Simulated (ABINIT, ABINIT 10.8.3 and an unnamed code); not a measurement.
## Excitons of KCdF3 (Pm-3m): kernels and approximations

Aim: the absorption spectrum of KCdF3 (Pm-3m) with electron-hole interaction, and what each part of the kernel does.

Calculated with ABINIT 10.8.3 and the unnamed code; LDA and many-body steps on it, plane waves.

## (1) The structure

It takes space group Pm-3m (No. 221, cubic). The conventional cell has a = 4.382 Å, b = 4.382 Å, c = 4.382 Å, α = 90.00°, β = 90.00°, γ = 90.00°. Nearest to K lie 12 F at 3.10 Å. Nearest to Cd lie 6 F at 2.19 Å. Nearest to F lie 2 Cd at 2.19 Å and 4 K at 3.10 Å. Farther neighbours and most contacts between anions are not listed.

The cell and positions are those that the Materials Project relaxed with its own functionals (PBE, PBE+U or r2SCAN), kept fixed.

## (2) Empty states on the mesh, 2×2×2 mesh, 72 bands

This step: ABINIT 10.8.3; DFT, LDA, plane waves, norm-conserving pseudopotentials.

The sums over transitions need many empty states on a uniform mesh; this step solves for them.

Input file run.abi:

```
acell 3*1.0 Angstrom
rprim 
  4.382089020000 0.000000000000 0.000000000000
  0.000000000000 4.382089020000 0.000000000000
  0.000000000000 0.000000000000 4.382089020000
ntypat 3
znucl 19 48 9
natom 5
typat 1 2 3 3 3
xred 
  0.000000000000 0.000000000000 0.000000000000
  0.500000000000 0.500000000000 0.500000000000
  0.000000000000 0.500000000000 0.500000000000
  0.500000000000 0.000000000000 0.500000000000
  0.500000000000 0.500000000000 0.000000000000
pp_dirpath "pseudos"
pseudos "K.upf, Cd.upf, F.upf"
ecut 47
ngkpt 2 2 2
nshiftk 1
shiftk 0 0 0
kptopt 1
chksymbreak 0
iscf -2
irdden 1
istwfk *1
nband 72
nbdbuf 6
tolwfr 1e-09
nstep 60
prtvol 0
indata_prefix "in"
outdata_prefix "out"
tmpdata_prefix "tmp"
```

Command:

```
OMP_NUM_THREADS=1 mpirun -n 4 abinit run.abi > log
```

Numbers of over 12 decimals in the logs are rounded to 6 here.

Output:

```text
.Version 10.8.3 of ABINIT. v10.8.2 released Aug 2026.

 Symmetries : space group Pm -3 m (#221); Bravais cP (primitive cubic)
[... echo of the input left out ...]
== DATASET  1 ==================================================================
-   mpi_nproc: 4, omp_nthreads: 1 (-1 if OMP is not activated)

--- !DatasetInfo
iteration_state: {dtset: 1, }
dimensions: {natom: 5, nkpt: 4, mband: 72, nsppol: 1, nspinor: 1, nspden: 1, mpw: 8778, }
cutoff_energies: {ecut:  47.0, pawecutdg:  -1.0, }
[...]
1.16385    1.17727    1.17727    1.26130    1.26130    1.26130    1.32322    1.32322
   1.32322    1.32524    1.32524    1.32524    1.34196    1.43966    1.45192    1.45390
 prteigrs : prtvol=0 or 1, do not print more k-points.

== END DATASET(S) ==============================================================
================================================================================

 -outvars: echo values of variables after computation  --------
            nband          72
             nkpt           4
          spgroup         221
 [... the other variables as echoed above ...]

 Calculation completed.
```

It took 21 s on 4 MPI ranks of Arm Neoverse V2, shared host; peak memory 0.36 GiB; 83 s of CPU time.

Numbers from this step:

* gap: 2.829 eV
* k of the valence top: 0.5, 0.5, 0.5
* k of the conduction bottom: 0, 0, 0
* least direct gap: 4.618 eV
* k points computed: 4
* lowest point of the top converged band, above the valence top: 33.27 eV

On this mesh the gap is 2.829 eV.

The density comes from a self-consistent run that is not shown.

## (3) Screening, 2×2×2 mesh, 66 bands, screening to 98 eV

The RPA dielectric matrix is built and inverted for each q.

This step: RPA screening on LDA, plane waves, norm-conserving pseudopotentials.

Changes to run.abi since step 2:

```diff
@@ -23,10 +23,11 @@
 chksymbreak 0
-iscf -2
-irdden 1
 istwfk *1
-nband 72
-nbdbuf 6
-tolwfr 1e-09
-nstep 60
-prtvol 0
+occopt 1
+irdwfk 1
+optdriver 3
+nband 66
+ecuteps 3.6
+inclvkb 2
+awtr 1
+symchi 1
 indata_prefix "in"
```

Output:

```text
.Version 10.8.3 of ABINIT. v10.8.2 released Aug 2026.

 Symmetries : space group Pm -3 m (#221); Bravais cP (primitive cubic)
[... echo of the input left out ...]
== DATASET  1 ==================================================================
-   mpi_nproc: 4, omp_nthreads: 1 (-1 if OMP is not activated)

--- !DatasetInfo
iteration_state: {dtset: 1, }
dimensions: {natom: 5, nkpt: 4, mband: 66, nsppol: 1, nspinor: 1, nspden: 1, mpw: 8778, }
cutoff_energies: {ecut:  47.0, pawecutdg:  -1.0, }
[...]
--------------------------------------------------------------------------------
[... chi0 elements left out ...]
 For q-point:  0.000010 0.000020 0.000030
  dielectric constant =   2.2821
  dielectric constant without local fields =   2.4027

  Average fulfillment of the sum rule on Im[epsilon] for q-point    1 :     26.24  [%]
[... wings left out ...]
  q-point number  2        q = ( 0.500000, 0.000000, 0.000000) [r.l.u.]
--------------------------------------------------------------------------------
[... chi0 elements left out ...]
  Average fulfillment of the sum rule on Im[epsilon] for q-point    2 :     33.50  [%]

 [... 2 further q-points ...]
```

It took 12 s on 4 MPI ranks; peak memory 0.94 GiB.

This step gave:

```
ε∞ with local fields, on this mesh, along the program's q direction : 2.282
the same without local fields                                       : 2.403
plasma frequency                                                    : 28.62 eV
plane waves in the screening matrix                                 : 179
```

Local fields lower ε∞ by 5 %. On a Γ-centred mesh this coarse the value itself is usually too large, while a short band sum pulls it down.

## (4) Self-energy, 2×2×2 mesh, 66 bands, screening to 98 eV

The self-energy is evaluated for the states that the input lists, and the levels follow from it, in one-shot runs by the linearised quasiparticle equation.

This step: G0W0 on LDA, plane waves, norm-conserving pseudopotentials.

Changes to run.abi since step 3:

```diff
@@ -26,8 +26,17 @@
 irdwfk 1
-optdriver 3
+optdriver 4
 nband 66
+gwcalctyp 0
+ecutsigx 47
+symsigma 1
+nkptgw 2
+kptgw 
+  0.5000000000 0.5000000000 0.5000000000
+  0.0000000000 0.0000000000 0.0000000000
+bdgw 
+  24 28
+  23 28
 ecuteps 3.6
-inclvkb 2
-awtr 1
-symchi 1
+irdscr 1
+ppmodel 1
 indata_prefix "in"
```

Output:

```text
.Version 10.8.3 of ABINIT. v10.8.2 released Aug 2026.

 Symmetries : space group Pm -3 m (#221); Bravais cP (primitive cubic)
[... echo of the input left out ...]
== DATASET  1 ==================================================================
-   mpi_nproc: 4, omp_nthreads: 1 (-1 if OMP is not activated)

--- !DatasetInfo
iteration_state: {dtset: 1, }
dimensions: {natom: 5, nkpt: 4, mband: 66, nsppol: 1, nspinor: 1, nspden: 1, mpw: 8778, }
cutoff_energies: {ecut:  47.0, pawecutdg:  -1.0, }
[...]
Band     E0 <VxcDFT>   SigX SigC(E0)      Z dSigC/dE  Sig(E)    E-E0       E
[...]
27   9.542  -9.378  -3.862  -2.539   0.893  -0.120  -6.720   2.658  12.201
       28   9.542  -9.378  -3.862  -2.539   0.893  -0.120  -6.720   2.658  12.201

== END DATASET(S) ==============================================================
================================================================================

 -outvars: echo values of variables after computation  --------
           etotal      0.0000000000E+00
            nband          66
             nkpt           4
          spgroup         221
 [... the other variables as echoed above ...]

 Calculation completed.
```

It took 5.4 s on 4 MPI ranks; peak memory 0.96 GiB.

This step gave:

```
G0W0 gap on the points computed              : 6.513 eV
starting gap on the mesh                     : 2.829 eV
k of the valence top                         : 0.5, 0.5, 0.5
k of the conduction bottom                   : 0, 0, 0
least direct G0W0 gap on the computed points : 8.494 eV
```

The gap on the mesh goes from 2.83 eV to 6.51 eV, a correction of +3.68 eV.

The gap opens by 3.684 eV; the next steps shift the empty bands rigidly by 3.684 eV. The least direct G0W0 gap is 8.494 eV, so this shift leaves the direct transitions −0.19 eV off.

## (5) Excitons

Light makes an electron and a hole together. The Bethe-Salpeter equation adds their screened attraction and their exchange, in a window of bands around the gap.

This step: Bethe-Salpeter equation on LDA with a scissors shift, plane waves, norm-conserving pseudopotentials.

Changes to run.abi since step 4:

```diff
@@ -26,17 +26,17 @@
 irdwfk 1
-optdriver 4
-nband 66
-gwcalctyp 0
-ecutsigx 47
-symsigma 1
-nkptgw 2
-kptgw 
-  0.5000000000 0.5000000000 0.5000000000
-  0.0000000000 0.0000000000 0.0000000000
-bdgw 
-  24 28
-  23 28
+optdriver 99
+bs_calctype 1
+mbpt_sciss 3.684 eV
+bs_loband 15
+nband 28
+bs_exchange_term 1
+bs_coulomb_term 11
+bs_coupling 0
+bs_algorithm 1
+bs_freq_mesh 0 14 0.1 eV
+zcut 0.15 eV
 ecuteps 3.6
+ecutwfn 23.5
+inclvkb 2
 irdscr 1
-ppmodel 1
 indata_prefix "in"
```

Output:

```text
.Version 10.8.3 of ABINIT. v10.8.2 released Aug 2026.

 Symmetries : space group Pm -3 m (#221); Bravais cP (primitive cubic)
[... echo of the input left out ...]
== DATASET  1 ==================================================================
-   mpi_nproc: 4, omp_nthreads: 1 (-1 if OMP is not activated)

--- !DatasetInfo
iteration_state: {dtset: 1, }
dimensions: {natom: 5, nkpt: 4, mband: 28, nsppol: 1, nspinor: 1, nspden: 1, mpw: 3136, }
cutoff_energies: {ecut:  23.5, pawecutdg:  -1.0, }
electrons: {nelect:   5.00000000E+01, charge:   0.00000000E+00, occopt:   1.00000000E+00, tsmear:   1.00000000E-02, }

 Exciton: Calculation of dielectric properties by solving the Bethe-Salpeter equation
 in frequency domain and reciprocal space on a transitions basis set.
 Based on a program developed by L. Reining, V. Olevano, F. Sottile,
 S. Albrecht, and G. Onida. Incorporated in ABINIT by M. Giantomassi.

.Using double precision arithmetic ; gwpc =  8

[... cell and pseudopotentials left out ...]
--------------------------------------------------------------------------------

 ==== K-mesh for the wavefunctions ====
 Number of points in the irreducible wedge :     4
[... list of points left out ...]
 Together with 48 symmetry operations and time-reversal symmetry
 yields     8 points in the full Brillouin Zone.

 ==== Q-mesh for the screening function ====
 Number of points in the irreducible wedge :     4
[... list of points left out ...]
 Together with 48 symmetry operations and time-reversal symmetry
 yields     8 points in the full Brillouin Zone.

 vcoul_init : cutoff-mode = AUXILIARY_FUNCTION
 q-points for optical limit:   1
     1)      0.000010    0.000020    0.000030
 setmesh: FFT mesh size selected  =    25x   25x   25
          total number of points  =        15625

 ==== Fundamental parameters for the solution of the Bethe-Salpeter equation: ====
 Algorithm: Direct diagonalization.
 Dimension of the v, W matrices,  npweps  = 179
 Cutoff for the wavefunctions,    npwwfn  = 3071
 Number of k-points in the IBZ,   nkibz   = 4
 Highest empty band included,     nband   = 28
 === Spin UP ===
 Number of resonant transitions          264
 Lowest occupied state                   15
 Highest occupied state                  25
 Lowest unoccupied state                 26
 Highest unoccupied state                28
 Minimum frequency [eV]           Emin    =   0.00
 Maximum frequency [eV]           Emax    =  14.00
 Frequency step [eV]              dE      =   0.10
 Lorentzian broadening [eV]       eta     =   0.15
 RPA L0 with KS energies and KS wavefunctions
 Scissors operator energy [eV] =          3.68
 Local fields effects (v term) included
 Excitonic effects (W term) included
 Full W_GG' included
 W is read from an external SCR file
 Resonant-only calculation (Hermitian case)

 Calculating epsilon_Macro(q-->0,w), along the following directions:
 q = (  1.317954  0.000000  0.000000) [r.l.u.]
 q = (  0.000000  1.317954  0.000000) [r.l.u.]
 q = (  0.000000  0.000000  1.317954) [r.l.u.]
 q = (  1.317954  0.000000  0.000000) [r.l.u.]
 q = (  0.000000  1.317954  0.000000) [r.l.u.]
 q = (  0.000000  0.000000  1.317954) [r.l.u.]
 Number of electrons calculated from density =   49.9716; Expected =   50.0000
 average of density, n =  0.088000
 r_s =    1.3947
 omega_plasma =   28.6152 [eV]

. Writing resonant excitonic Hamiltonian on file out_BSR; file size=   0.00 [Gb].
 Direct diagonalization of the resonant excitonic Hamiltonian, Matrix size= 264
. Using LAPACK sequential version.
 Excitonic eigenvalues in eV up to n=   32
   6.34827   6.34831   6.34838   6.38943   6.38962   6.38967   8.07066   8.07095
   8.07102   8.55627   8.55631   8.55644   8.57882   8.57895   8.57898   8.71727
   8.71740   8.73739   8.87532   8.87580   8.87601   8.90130   8.90133   8.90260
   8.97269   8.97275   9.02507   9.17580   9.17597   9.17609   9.30249   9.30332

 First excitonic eigenvalue=    6.35 [eV]
 Last  excitonic eigenvalue=   15.84 [eV]

 GW  direct gap       8.30  0.00 [eV]
 EXC direct gap       6.35  0.00 [eV]
 EXC binding energy   1.95  0.00 [eV]

 Excitonic eigenvalues up to the GW energy gap [eV]
  1 (  6.35  0.00)
  2 (  6.35  0.00)
  3 (  6.35  0.00)
  4 (  6.39  0.00)
  5 (  6.39  0.00)
  6 (  6.39  0.00)
  7 (  8.07  0.00)
  8 (  8.07  0.00)
  9 (  8.07  0.00)

 Macroscopic dielectric function:
 omega [eV] <KS_RPA_nlf>  <GW_RPA_nlf>  <BSE>
   0.0000   1.6269   0.0000   1.4095   0.0000   1.5480   0.0000
   0.1000   1.6270   0.0005   1.4096   0.0001   1.5480   0.0003
   0.2000   1.6275   0.0009   1.4097   0.0002   1.5483   0.0005
   0.3000   1.6283   0.0014   1.4099   0.0003   1.5488   0.0008
   0.4000   1.6294   0.0019   1.4101   0.0004   1.5494   0.0011
   0.5000   1.6307   0.0023   1.4105   0.0005   1.5502   0.0014
   0.6000   1.6325   0.0028   1.4109   0.0007   1.5512   0.0017
   0.7000   1.6345   0.0033   1.4113   0.0008   1.5524   0.0019
   0.8000   1.6369   0.0038   1.4119   0.0009   1.5538   0.0022
   0.9000   1.6396   0.0044   1.4125   0.0010   1.5554   0.0025

 Writing KS-RPA macroscopic dielectric function without local fields to file: out_RPA_NLF_MDF
 Writing GW-RPA macroscopic dielectric function without local fields to file: out_GW_NLF_MDF
 Writing EXC Macroscopic dielectric function to file: out_EXC_MDF

== END DATASET(S) ==============================================================
================================================================================

 -outvars: echo values of variables after computation  --------
           etotal      0.0000000000E+00
            nband          28
             nkpt           4
          spgroup         221
 [... the other variables as echoed above ...]

 Calculation completed.
```

Wall time 6.3 s (4 MPI ranks); peak memory 0.43 GiB; 25 s of CPU time.

This step gave:

| Quantity | Value |
| --- | --- |
| direct gap of the transition levels | 8.302 eV |
| transitions in the window | 264 |
| first strong exciton (over a fiftieth of the strongest listed) | 6.348 eV |
| lowest state | 6.348 eV |
| binding of the lowest state below the direct gap | 1.954 eV |
| Coulomb term of one mesh cell | 2.045 eV |

The binding is 0.96 times the screened Coulomb term of one mesh cell (2.04 eV), so it is not shown settled.

The lowest state lies at 6.348 eV, 1.954 eV under the direct gap.

Lines within 3 meV are set at the lowest of them, and the highest group, which the list may cut short, is left out. Lines of the exciton spectrum (strongest = 100):

```tsv
position (eV)	lines merged	oscillator strength, relative
6.348	3	100
6.389	3	0.0
8.071	3	30
8.556	3	0.0
8.579	3	0.0
```

The ε₂ has structure finer than the step of the table below, so its rows give means over 0.5 eV, whole bins alone (the curve runs from 0 to 13.9 eV). Peaks (eV: height): BSE 6.30: 4.22, 8.10: 1.49, 8.90: 3.70, 10.70: 1.39; no electron-hole interaction 8.30: 2.97, 10.00: 0.677, 11.20: 2.03, 12.10: 2.76, 12.60: 2.40, 13.60: 1.98; Kohn-Sham, no shift 4.60: 2.92, 6.40: 0.670, 7.50: 2.05, 8.40: 2.82, 8.90: 2.44, 9.90: 2.02.

Mean over the three Cartesian directions of q; broadening 0.15 eV; transition window only. Limits: finite bands, cutoff and mesh; d shell near the gap, gap tends to lie low; no spin-orbit coupling; coarse k mesh; exciton not shown settled in the k mesh. The ε₂ by photon energy; means over each step:

```tsv
photon energy (eV)	BSE	no electron-hole interaction	Kohn-Sham, no shift
0.5	0.00138	5.4e-4	0.00234
1.0	0.00282	0.00110	0.00495
1.5	0.00448	0.00172	0.00817
2.0	0.00644	0.00236	0.0126
2.5	0.00893	0.00310	0.0196
3.0	0.0123	0.00400	0.0326
3.5	0.0171	0.00503	0.0648
4.0	0.0248	0.00633	0.212
4.5	0.0388	0.00802	1.65
5.0	0.0695	0.0104	0.615
5.5	0.170	0.0138	0.145
6.0	1.13	0.0192	0.233
6.5	2.43	0.0289	0.467
7.0	0.336	0.0508	0.830
7.5	0.247	0.125	1.66
8.0	0.967	0.912	0.932
8.5	0.913	1.38	2.09
9.0	2.42	0.194	1.62
9.5	0.622	0.151	0.731
10.0	0.876	0.477	1.45
10.5	1.09	0.440	0.535
11.0	0.706	1.72	0.120
11.5	0.639	0.901	0.0695
12.0	0.481	1.93	0.0471
12.5	0.255	1.92	0.0871
13.0	0.0820	0.704	0.236
13.5	0.0825	1.44	0.228
```

## (6) Triplet (no exchange term)

Changes to run.abi since step 5:

```diff
@@ -29,5 +29,5 @@
 mbpt_sciss 3.684 eV
-bs_loband 15
-nband 28
-bs_exchange_term 1
+bs_loband 18
+nband 27
+bs_exchange_term 0
 bs_coulomb_term 11
@@ -35,3 +35,3 @@
 bs_algorithm 1
-bs_freq_mesh 0 14 0.1 eV
+bs_freq_mesh 0 12 0.1 eV
 zcut 0.15 eV
```

Output:

```text
.Version 10.8.3 of ABINIT. v10.8.2 released Aug 2026.

 Symmetries : space group Pm -3 m (#221); Bravais cP (primitive cubic)
[... echo of the input left out ...]
== DATASET  1 ==================================================================
-   mpi_nproc: 4, omp_nthreads: 1 (-1 if OMP is not activated)

--- !DatasetInfo
iteration_state: {dtset: 1, }
dimensions: {natom: 5, nkpt: 4, mband: 27, nsppol: 1, nspinor: 1, nspden: 1, mpw: 3136, }
cutoff_energies: {ecut:  23.5, pawecutdg:  -1.0, }
electrons: {nelect:   5.00000000E+01, charge:   0.00000000E+00, occopt:   1.00000000E+00, tsmear:   1.00000000E-02, }

 Exciton: Calculation of dielectric properties by solving the Bethe-Salpeter equation
 in frequency domain and reciprocal space on a transitions basis set.
 Based on a program developed by L. Reining, V. Olevano, F. Sottile,
 S. Albrecht, and G. Onida. Incorporated in ABINIT by M. Giantomassi.

.Using double precision arithmetic ; gwpc =  8

[... cell and pseudopotentials left out ...]
--------------------------------------------------------------------------------

 ==== K-mesh for the wavefunctions ====
 Number of points in the irreducible wedge :     4
[... list of points left out ...]
 Together with 48 symmetry operations and time-reversal symmetry
 yields     8 points in the full Brillouin Zone.

 ==== Q-mesh for the screening function ====
 Number of points in the irreducible wedge :     4
[... list of points left out ...]
 Together with 48 symmetry operations and time-reversal symmetry
 yields     8 points in the full Brillouin Zone.

 vcoul_init : cutoff-mode = AUXILIARY_FUNCTION
 q-points for optical limit:   1
     1)      0.000010    0.000020    0.000030
 setmesh: FFT mesh size selected  =    25x   25x   25
          total number of points  =        15625
[...]
average of density, n =  0.088000
 r_s =    1.3947
 omega_plasma =   28.6152 [eV]

. Writing resonant excitonic Hamiltonian on file out_BSR; file size=   0.00 [Gb].
 Direct diagonalization of the resonant excitonic Hamiltonian, Matrix size= 128
. Using LAPACK sequential version.
 Excitonic eigenvalues in eV up to n=   32
   6.31696   6.31866   6.31914   6.36325   6.36618   6.36824   7.99845   8.01281
   8.01305   8.07645   8.52356   8.52361   8.52369   8.56494   8.56504   8.56507
   8.74199   8.75059   8.87048   8.87668   8.88452   8.90862   8.92169   8.92845
   9.13102   9.13113   9.17606   9.28179   9.30611   9.30665   9.30763   9.31761

 First excitonic eigenvalue=    6.32 [eV]
 Last  excitonic eigenvalue=   13.50 [eV]

 GW  direct gap       8.30  0.00 [eV]
 EXC direct gap       6.32  0.00 [eV]
 EXC binding energy   1.98  0.00 [eV]

 Excitonic eigenvalues up to the GW energy gap [eV]
  1 (  6.32  0.00)
  2 (  6.32  0.00)
  3 (  6.32  0.00)
[...]
9 (  8.01  0.00)
 10 (  8.08  0.00)

 Macroscopic dielectric function:
 omega [eV] <KS_RPA_nlf>  <GW_RPA_nlf>  <BSE>
   0.0000   1.4626   0.0000   1.2927   0.0000   1.3909   0.0000
   0.1000   1.4627   0.0004   1.2927   0.0001   1.3909   0.0002
   0.2000   1.4631   0.0008   1.2928   0.0002   1.3912   0.0004
[...]
0.8000   1.4712   0.0033   1.2945   0.0007   1.3955   0.0018
   0.9000   1.4736   0.0038   1.2950   0.0008   1.3968   0.0020

 Writing KS-RPA macroscopic dielectric function without local fields to file: out_RPA_NLF_MDF
 Writing GW-RPA macroscopic dielectric function without local fields to file: out_GW_NLF_MDF
 Writing EXC Macroscopic dielectric function to file: out_EXC_MDF

== END DATASET(S) ==============================================================
================================================================================

 -outvars: echo values of variables after computation  --------
           etotal      0.0000000000E+00
            nband          27
             nkpt           4
          spgroup         221
 [... the other variables as echoed above ...]

 Calculation completed.
```

Wall time 4.9 s (4 MPI ranks); peak memory 0.39 GiB.

The lowest triplet lies at 6.317 eV; without spin-orbit coupling triplets are dark, so no spectrum is read.

(Continued in part 2 of 3.)

[Paths, hosts, dates, memory and timing lines, banners, echoed tables and standing remarks are left out of the program output.]

[Logs are printed without paths, hosts, clocks, repeated set-up lines and the standing remarks that a program may print on its own settings, such as how far it seeks lower states.]

[Runs of the session that timed out or met a known fault of the program may be left out.]

[Hosts, paths, dates, database ids (printed as entryN), source tags and the programs' standing remarks are cut or masked in the printed files.]

[G0W0 gaps are taken among the corrected bands and points alone; a level outside them can change the order at an edge.]

[Where the unnamed code stands beside ABINIT at settings called matched, ABINIT's density can come from a denser mesh and the files from another edition; pairs whose starting gaps differed by over 0.03 eV were left out, so agreement reads better than it is.]
